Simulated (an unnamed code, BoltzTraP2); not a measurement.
## Strain and the band edges of NaFeO2

Aim: how do the band edges of NaFeO2 move and split under small strains? The cell was relaxed beforehand at this level; its volume lies 1.7 % over that of the starting entry.

Program: the unnamed code. Level of theory: DFT PBEsol+U, scalar-relativistic, plane waves, PAW. Results are calculated unless marked as measured.

### Step 1. The starting structure

Symmetry: R-3m, No. 166, trigonal system. Conventional cell: a = 3.036 Å, b = 3.036 Å, c = 16.084 Å, α = 90.00°, β = 90.00°, γ = 120.00°. Nearest to Na lie 6 O at 2.37 Å. Nearest to Fe lie 6 O at 2.06 Å. Nearest to O lie 3 Fe at 2.06 Å and 3 Na at 2.37 Å. Farther neighbours and most contacts between anions are not listed.

### Step 2. Tight relaxation

The runs that follow take small differences, which need a base closer to rest than an ordinary relaxation gives.

input.yaml reads:

```yaml
crystal:
  lattice:
    - [1.5180411543, 0.8764413016, 5.3612433325]
    - [-1.5180411543, 0.8764413016, 5.3612433325]
    - [0.0, -1.7528831055, 5.3612432504]
  atoms:
    - { symbol: Na, position: [1.0, 0.0, 0.0] }
    - { symbol: Fe, position: [0.5, 0.5, 0.5], spin: 4.38 }
    - { symbol: O, position: [0.765691923, 0.765691923, 0.765691923], spin: 0.33 }
    - { symbol: O, position: [0.234308077, 0.234308077, 0.234308077], spin: 0.33 }
kpoints:
  mp_grid: { grid: [12, 12, 12] }
hamiltonian:
  xc: pbesol
  hubbard: { sites: [{ species: Fe, l: d, u_eff: 5.3 }] }
scf:
  occupations: { method: gaussian, width: 0.02 }
output:
  forces: true
  stress: true
  eigenvalues: true
  populations: true
  write_density: true
  write_potential: true
  elf: true
  volumetric_format: npy
magnetization:
  spin_polarized: true
relax:
  adjacent_minimum: "off"
  f_tol: 0.001
  max_steps: 60
  cell: { stress_tol: 0.01 }
```

Launch:

```sh
> dft run input.yaml --threads 2 --pin off --max-ram 5120MiB --backend cpu --events-out ev --progress --plain --runs-dir out
```

Numbers of over 12 decimals in the logs are rounded to 6 here.

What it wrote:

```text
Warning: where an SCF of this run starts from atoms to list the orders of its open shells, Fe (site 1, from 0) starts with 4.00 μB on its 3d shell, in the place of the 4.38 μB that the deck gives it: its open shells can hold no more by Hund's first rule. To start from spheres of the given moment, type scf.initial_density.shell_occupations: []
[...]
- { symbol: Fe, position: [0.5, 0.5, 0.5] }
    - { symbol: O, position: [0.765691923, 0.765691923, 0.765691923] }
    - { symbol: O, position: [0.234308077, 0.234308077, 0.234308] }
--- Löwdin populations: 4 sites ---
  site symbol       q [e]    m [muB]
     0     Na      8.2911     0.0114
     1     Fe     14.3834     4.1394
     2      O      7.0547     0.4127
     3      O      7.0547     0.4127
  spilling = 0.005842 (of n_electrons = 37.000000)
[key lines of the parts left out:]
SCF converged after 6 iterations
Magnetization: 5.0000 μB (21.0000 up, 16.0000 down)
Free energy (F): -7044.898805 eV
Fermi energy:    9.554156 eV
P = ⅓ Tr σ = 0.0056 GPa (0.056 kbar)
```

The job ended after 12 s (2 threads of AMD EPYC 9R45, shared host; peak memory 0.8 GiB).

Little changed from the start: no atom moved by 0.005 Å and no cell edge by 0.1 %.

This step gave:

```
free energy                         : -7044.8988 eV
magnetization                       : 5.000 μB
absolute magnetization              : 5.000 μB
site moments                        : 0.007999, 3.983, 0.3019, 0.3019 μB
pressure                            : 0.005606 GPa
energy per atom                     : -1761.2247 eV
volume per atom                     : 10.70 Å³
gap by spin                         : 3.440, 2.499 eV
VBM k                               : -0.5, -0.5, -0.5
CBM k                               : 0, -0.5, -0.5
gap on the ground-state mesh        : 1.810 eV
direct gap on the ground-state mesh : 1.965 eV
```

### Step 3. Effective masses

The curvature is taken from levels at small steps around each extremum, in 13 directions and at two step lengths.

input.yaml, the sections that differ from step 2:

```yaml
scf:
  occupations: { method: gaussian, width: 0.01 }
  n_extra_bands: 10
output:
  eigenvalues: true
  populations: true
  eigenstates:
    kpoints:
      - [0.0, -0.5, -0.5]
      - [0.00193283, -0.50193283, -0.5]
      - [0.00111592, -0.49888408, -0.50223184]
      - [0.006826147, -0.493173853, -0.493173853]
      - [0.002155792, -0.500577643, -0.501578149]
      - [0.000577643, -0.502155792, -0.498421851]
      - [0.006193532, -0.496539902, -0.495173185]
      - [-0.003460098, -0.506193532, -0.504826815]
      [... 204 more points cut here ...]
checkpoint:
  read: start.run
  write: ck
  compress: false
  write_wavefunctions: false
  write_every: 100000
# crystal, kpoints, hamiltonian, magnetization: as in step 2
# relax: removed
```

What it wrote:

```text
[...]
k-point 188 ↓: bands = [... 15 lower, 7.8931, 10.7411, 10.7411, 11.2783, 12.1844, 12.1844, 14.8957, 15.0399, ... 6 higher]
Occupation matrices written to <dir>
--- Löwdin populations: 4 sites ---
  site symbol       q [e]    m [muB]
     0     Na      8.2911     0.0114
     1     Fe     14.3834     4.1394
     2      O      7.0547     0.4127
     3      O      7.0547     0.4127
  spilling = 0.005842 (of n_electrons = 37.000000)
[key lines of the parts left out:]
SCF converged after 2 iterations
Magnetization: 5.0000 μB (21.0000 up, 16.0000 down)
Free energy (F): -7044.898831 eV
Fermi energy:    9.554202 eV
```

It took 5.8 s on 2 threads; peak memory 0.72 GiB.

This step gave:

* gap: 1.810 eV
* least direct gap at the extrema: 1.965 eV

Principal masses from central differences at 0.008 and 0.03 1/Å; none where several bands meet, where no mass tensor could be fitted or where the gap at the point is too small for a parabola. Band extrema:

| band | point | k1 | k2 | k3 | valleys in the zone | degeneracy | E - E_VBM (eV) | direct gap there (eV) | m1 (m_e) | m2 (m_e) | m3 (m_e) | DOS mass of one valley (m_e) | conductivity mass (m_e) | non-parabolicity (1/eV) |
| --- | --- | --- | --- | --- | --- | --- | --- | --- | --- | --- | --- | --- | --- | --- |
| conduction | F | 0 | -0.5 | -0.5 | 3 | 1 | 1.81 | 1.965 | 0.881 | 3.36 | 6.64 | 2.7 | 1.89 | - |
| conduction | Γ | 0 | 0 | 0 | 1 | 2 | 2.09 | 2.152 | - | - | - | - | - | - |
| valence | T | -0.5 | -0.5 | -0.5 | 1 | 2 | 0 | 2.092 | - | - | - | - | - | - |
| valence | F | 0 | -0.5 | -0.5 | 3 | 1 | -0.1549 | 1.965 | 0.701 | 18.4 | 53.7 | 8.85 | 2 | - |

The refined gap is 1.810 eV, within a few meV of the value on the ground-state mesh.

### Step 4. Strained cell: uniform, +0.5 %

Uniform scaling of the cell gives the volume potentials and the stiffness against it.

The cell differs from the one that the last finished run ended in (a 5.641 → 5.669 Å, b 5.641 → 5.669 Å, c 5.641 → 5.669 Å).

input.yaml reads:

```yaml
crystal:
  lattice:
    - [1.52563136, 0.8808235081, 5.3880495492]
    - [-1.52563136, 0.8808235081, 5.3880495492]
    - [0.0, -1.7616475211, 5.3880494666]
  atoms:
    - { symbol: Na, position: [1.0, 0.0, 0.0] }
    - { symbol: Fe, position: [0.5, 0.5, 0.5], spin: 4.38 }
    - { symbol: O, position: [0.765691923, 0.765691923, 0.765691923], spin: 0.33 }
    - { symbol: O, position: [0.234308077, 0.234308077, 0.234308077], spin: 0.33 }
kpoints:
  mp_grid: { grid: [9, 9, 9] }
hamiltonian:
  xc: pbesol
  hubbard: { sites: [{ species: Fe, l: d, u_eff: 5.3 }] }
scf:
  occupations: { method: gaussian, width: 0.01 }
  n_extra_bands: 8
output:
  forces: true
  stress: true
  eigenvalues: true
  populations: true
  eigenstates:
    kpoints:
      - [0.0, 0.5, 0.5]
      - [0.5, 0.0, 0.5]
      - [0.5, 0.5, 0.0]
      - [0.0, 0.0, 0.0]
      - [0.5, 0.5, 0.5]
  write_potential: true
  volumetric_format: npy
magnetization:
  spin_polarized: true
relax:
  adjacent_minimum: "off"
  f_tol: 0.002
  max_steps: 30
```

What it wrote:

```text
[...]
- { symbol: Fe, position: [0.500000, 0.500000, 0.500000] }
    - { symbol: O, position: [0.766128, 0.766128, 0.766128] }
    - { symbol: O, position: [0.233872, 0.233872, 0.233872] }
--- Löwdin populations: 4 sites ---
  site symbol       q [e]    m [muB]
     0     Na      8.2920     0.0114
     1     Fe     14.3812     4.1437
     2      O      7.0546     0.4103
     3      O      7.0546     0.4103
  spilling = 0.005882 (of n_electrons = 37.000000)
[key lines of the parts left out:]
SCF converged after 4 iterations
Magnetization: 5.0000 μB (21.0000 up, 16.0000 down)
Free energy (F): -7044.895246 eV
Fermi energy:    9.360558 eV
P = ⅓ Tr σ = -1.7488 GPa (-17.488 kbar)
```

The job ended after 9.7 s (2 threads; peak memory 0.6 GiB).

Relaxation path:

| step | energy less that of the first step (eV) | largest force component (eV/Å) |
| --- | --- | --- |
| 1 | 0.0000 | 0.1126 |
| 2 | -0.0007 | 0.0341 |
| 3 | -0.0008 | 0.0000 |
| 4 | -0.0008 | 0.0000 |

The run keeps the 12 symmetry operations that it works with, so distortions that break them were not tested.

The relaxed structure:

```xyz
4
Lattice="1.5256 0.8808 5.3880 -1.5256 0.8808 5.3880 0.0000 -1.7616 5.3880" Properties=species:S:1:pos:R:3 pbc="T T T"
Na    1.5256    0.8808    5.3880
Fe    0.0000    0.0000    8.0821
O     0.0000    0.0000   12.3838
O     0.0000    0.0000    3.7803
```

From the run's Fermi level; bands 1 to 37 are filled; both spin channels merged, filled and empty levels each in order. Levels at the listed points:

| k1 | k2 | k3 | band 35 (eV) | band 36 (eV) | band 37 (eV) | band 38 (eV) | band 39 (eV) | band 40 (eV) |
| --- | --- | --- | --- | --- | --- | --- | --- | --- |
| 0 | 0.5 | 0.5 | -2.595 | -1.427 | -1.071 | 0.9108 | 1.718 | 1.907 |
| 0.5 | 0 | 0.5 | -2.595 | -1.427 | -1.071 | 0.9108 | 1.718 | 1.907 |
| 0.5 | 0.5 | 0 | -2.595 | -1.427 | -1.071 | 0.9108 | 1.718 | 1.907 |
| 0 | 0 | 0 | -1.59 | -0.9833 | -0.9833 | 1.178 | 1.178 | 1.725 |
| 0.5 | 0.5 | 0.5 | -1.653 | -0.9253 | -0.9253 | 1.18 | 1.18 | 1.708 |

The pressure is -1.75 GPa.

First to last step the energy falls by 0.001 eV; the largest move, 0.007 Å, is that of O4 and 1 other atom alike.

### Step 5. Strained cell: uniform, -0.5 %

The same strain reversed: the difference of the two runs gives the linear term.

The cell differs from the one that the last finished run ended in (a 5.669 → 5.612 Å, b 5.669 → 5.612 Å, c 5.669 → 5.612 Å).

Changes to input.yaml since step 4:

```diff
@@ -2,5 +2,5 @@
   lattice:
-    - [1.52563136, 0.8808235081, 5.3880495492]
-    - [-1.52563136, 0.8808235081, 5.3880495492]
-    - [0.0, -1.7616475211, 5.3880494666]
+    - [1.5104509485, 0.8720590951, 5.3344371158]
+    - [-1.5104509485, 0.8720590951, 5.3344371158]
+    - [0.0, -1.74411869, 5.3344370341]
   atoms:
```

What it wrote:

```text
[...]
Crystal: 4 atoms, lattice volume = 42.159 Å³
Basis set: ecut = 420 eV, 821 PW (Γ), FFT grids on a1−a2, a2, −a2+a3, exchange–correlation on 48×80×48 points (8 copies of the dense FFT grid, shifted against one another)
Bands: 27, of which v1, the nominal top of the filled ones, is band 19 counted from 1 (18 counted from 0)
[...]
- { symbol: Fe, position: [0.5, 0.5, 0.500000] }
    - { symbol: O, position: [0.765260, 0.765260, 0.765260] }
    - { symbol: O, position: [0.234740, 0.234740, 0.234740] }
--- Löwdin populations: 4 sites ---
  site symbol       q [e]    m [muB]
     0     Na      8.2901     0.0113
     1     Fe     14.3857     4.1349
     2      O      7.0548     0.4151
     3      O      7.0548     0.4151
  spilling = 0.005801 (of n_electrons = 37.000000)
[key lines of the parts left out:]
SCF converged after 4 iterations
Magnetization: 5.0000 μB (21.0000 up, 16.0000 down)
Free energy (F): -7044.895055 eV
Fermi energy:    9.766963 eV
P = ⅓ Tr σ = 1.8907 GPa (18.907 kbar)
```

The job ended after 9.1 s (2 threads; peak memory 0.6 GiB).

Relaxation path:

| step | energy less that of the first step (eV) | largest force component (eV/Å) |
| --- | --- | --- |
| 1 | 0.0000 | 0.1183 |
| 2 | -0.0007 | 0.0382 |
| 3 | -0.0008 | 0.0005 |
| 4 | -0.0008 | 0.0005 |

Forces are held to the 12 operations that the run works with; a distortion that breaks them can't arise in this run.

The relaxed structure:

```xyz
4
Lattice="1.5105 0.8721 5.3344 -1.5105 0.8721 5.3344 0.0000 -1.7441 5.3344" Properties=species:S:1:pos:R:3 pbc="T T T"
Na    1.5105    0.8721    5.3344
Fe    0.0000    0.0000    8.0017
O     0.0000    0.0000   12.2467
O     0.0000    0.0000    3.7566
```

From the run's Fermi level; bands 1 to 37 are filled; both spin channels merged, filled and empty levels each in order. Levels at the listed points:

| k1 | k2 | k3 | band 35 (eV) | band 36 (eV) | band 37 (eV) | band 38 (eV) | band 39 (eV) | band 40 (eV) |
| --- | --- | --- | --- | --- | --- | --- | --- | --- |
| 0 | 0.5 | 0.5 | -2.677 | -1.417 | -1.063 | 0.8828 | 1.744 | 1.944 |
| 0.5 | 0 | 0.5 | -2.677 | -1.417 | -1.063 | 0.8828 | 1.744 | 1.944 |
| 0.5 | 0.5 | 0 | -2.677 | -1.417 | -1.063 | 0.8828 | 1.744 | 1.944 |
| 0 | 0 | 0 | -1.614 | -0.965 | -0.965 | 1.176 | 1.176 | 1.733 |
| 0.5 | 0.5 | 0.5 | -1.684 | -0.8983 | -0.8983 | 1.179 | 1.179 | 1.725 |

The pressure is 1.89 GPa.

### Step 6. Strained cell: along x, +0.5 %

A stretch along x gives the potentials and stresses for that axis.

Changes to input.yaml since step 5:

```diff
@@ -2,5 +2,5 @@
   lattice:
-    - [1.5104509485, 0.8720590951, 5.3344371158]
-    - [-1.5104509485, 0.8720590951, 5.3344371158]
-    - [0.0, -1.74411869, 5.3344370341]
+    - [1.52563136, 0.8764413016, 5.3612433325]
+    - [-1.52563136, 0.8764413016, 5.3612433325]
+    - [0.0, -1.7528831055, 5.3612432504]
   atoms:
```

What it wrote:

```text
[...]
Crystal: 4 atoms, lattice volume = 43.012 Å³
Basis set: ecut = 420 eV, 831 PW (Γ), FFT grids on a1−a2, a2, −a2+a3, exchange–correlation on 48×80×48 points (8 copies of the dense FFT grid, shifted against one another)
Bands: 27, of which v1, the nominal top of the filled ones, is band 19 counted from 1 (18 counted from 0)
[...]
- { symbol: Fe, position: [0.5, 0.5, 0.500000] }
    - { symbol: O, position: [0.765770, 0.765770, 0.765909] }
    - { symbol: O, position: [0.234230, 0.234230, 0.234091] }
--- Löwdin populations: 4 sites ---
  site symbol       q [e]    m [muB]
     0     Na      8.2916     0.0113
     1     Fe     14.3823     4.1412
     2      O      7.0547     0.4117
     3      O      7.0547     0.4117
  spilling = 0.005856 (of n_electrons = 37.000000)
[key lines of the parts left out:]
SCF converged after 5 iterations
Magnetization: 5.0000 μB (21.0000 up, 16.0000 down)
Free energy (F): -7044.897955 eV
Fermi energy:    9.494056 eV
P = ⅓ Tr σ = -0.6424 GPa (-6.424 kbar)
```

It took 18 s on 2 threads; peak memory 0.83 GiB; 35 s of CPU time.

Hardly anything moved in the relaxation; the energy changed by under 0.2 meV an atom.

From the run's Fermi level; bands 1 to 37 are filled; both spin channels merged, filled and empty levels each in order. Levels at the listed points:

| k1 | k2 | k3 | band 35 (eV) | band 36 (eV) | band 37 (eV) | band 38 (eV) | band 39 (eV) | band 40 (eV) |
| --- | --- | --- | --- | --- | --- | --- | --- | --- |
| 0 | 0.5 | 0.5 | -2.62 | -1.428 | -1.065 | 0.8986 | 1.72 | 1.91 |
| 0.5 | 0 | 0.5 | -2.62 | -1.428 | -1.065 | 0.8986 | 1.72 | 1.91 |
| 0.5 | 0.5 | 0 | -2.607 | -1.421 | -1.087 | 0.9003 | 1.72 | 1.913 |
| 0 | 0 | 0 | -1.595 | -0.9945 | -0.9745 | 1.166 | 1.179 | 1.724 |
| 0.5 | 0.5 | 0.5 | -1.662 | -0.9331 | -0.9132 | 1.168 | 1.182 | 1.708 |

### Step 7. Strained cell: along x, -0.5 %

The opposite sign, so that central differences cancel the even orders.

Changes to input.yaml since step 6:

```diff
@@ -2,4 +2,4 @@
   lattice:
-    - [1.52563136, 0.8764413016, 5.3612433325]
-    - [-1.52563136, 0.8764413016, 5.3612433325]
+    - [1.5104509485, 0.8764413016, 5.3612433325]
+    - [-1.5104509485, 0.8764413016, 5.3612433325]
     - [0.0, -1.7528831055, 5.3612432504]
```

What it wrote:

```text
[...]
Crystal: 4 atoms, lattice volume = 42.584 Å³
Basis set: ecut = 420 eV, 823 PW (Γ), FFT grids on a1−a2, a2, −a2+a3, exchange–correlation on 48×80×48 points (8 copies of the dense FFT grid, shifted against one another)
Bands: 27, of which v1, the nominal top of the filled ones, is band 19 counted from 1 (18 counted from 0)
[...]
- { symbol: Fe, position: [0.5, 0.5, 0.5] }
    - { symbol: O, position: [0.765606, 0.765606, 0.765492] }
    - { symbol: O, position: [0.234394, 0.234394, 0.234508] }
--- Löwdin populations: 4 sites ---
  site symbol       q [e]    m [muB]
     0     Na      8.2905     0.0114
     1     Fe     14.3845     4.1375
     2      O      7.0547     0.4137
     3      O      7.0547     0.4137
  spilling = 0.005827 (of n_electrons = 37.000000)
[key lines of the parts left out:]
SCF converged after 5 iterations
Magnetization: 5.0000 μB (21.0000 up, 16.0000 down)
Free energy (F): -7044.897951 eV
Fermi energy:    9.638940 eV
P = ⅓ Tr σ = 0.6743 GPa (6.743 kbar)
```

Run time: 17 s. Hardware: 2 threads; peak memory 0.83 GiB.

No atom moved by 0.005 Å in the relaxation.

From the run's Fermi level; bands 1 to 37 are filled; both spin channels merged, filled and empty levels each in order. Levels at the listed points:

| k1 | k2 | k3 | band 35 (eV) | band 36 (eV) | band 37 (eV) | band 38 (eV) | band 39 (eV) | band 40 (eV) |
| --- | --- | --- | --- | --- | --- | --- | --- | --- |
| 0 | 0.5 | 0.5 | -2.66 | -1.426 | -1.078 | 0.8869 | 1.731 | 1.932 |
| 0.5 | 0 | 0.5 | -2.66 | -1.426 | -1.078 | 0.8869 | 1.731 | 1.932 |
| 0.5 | 0.5 | 0 | -2.674 | -1.433 | -1.056 | 0.885 | 1.732 | 1.928 |
| 0 | 0 | 0 | -1.599 | -0.9834 | -0.963 | 1.165 | 1.18 | 1.725 |
| 0.5 | 0.5 | 0.5 | -1.666 | -0.9206 | -0.9002 | 1.168 | 1.182 | 1.716 |

(Part 1 of 2 ends here.)

[Launcher and loader lines and one remark on files are left out of these logs.]

[Logs are printed without paths, hosts, clocks, repeated set-up lines and the standing remarks that a program may print on its own settings, such as how far it seeks lower states.]

[Hosts, paths, dates, database ids (printed as entryN), source tags and the programs' standing remarks are cut or masked in the printed files.]
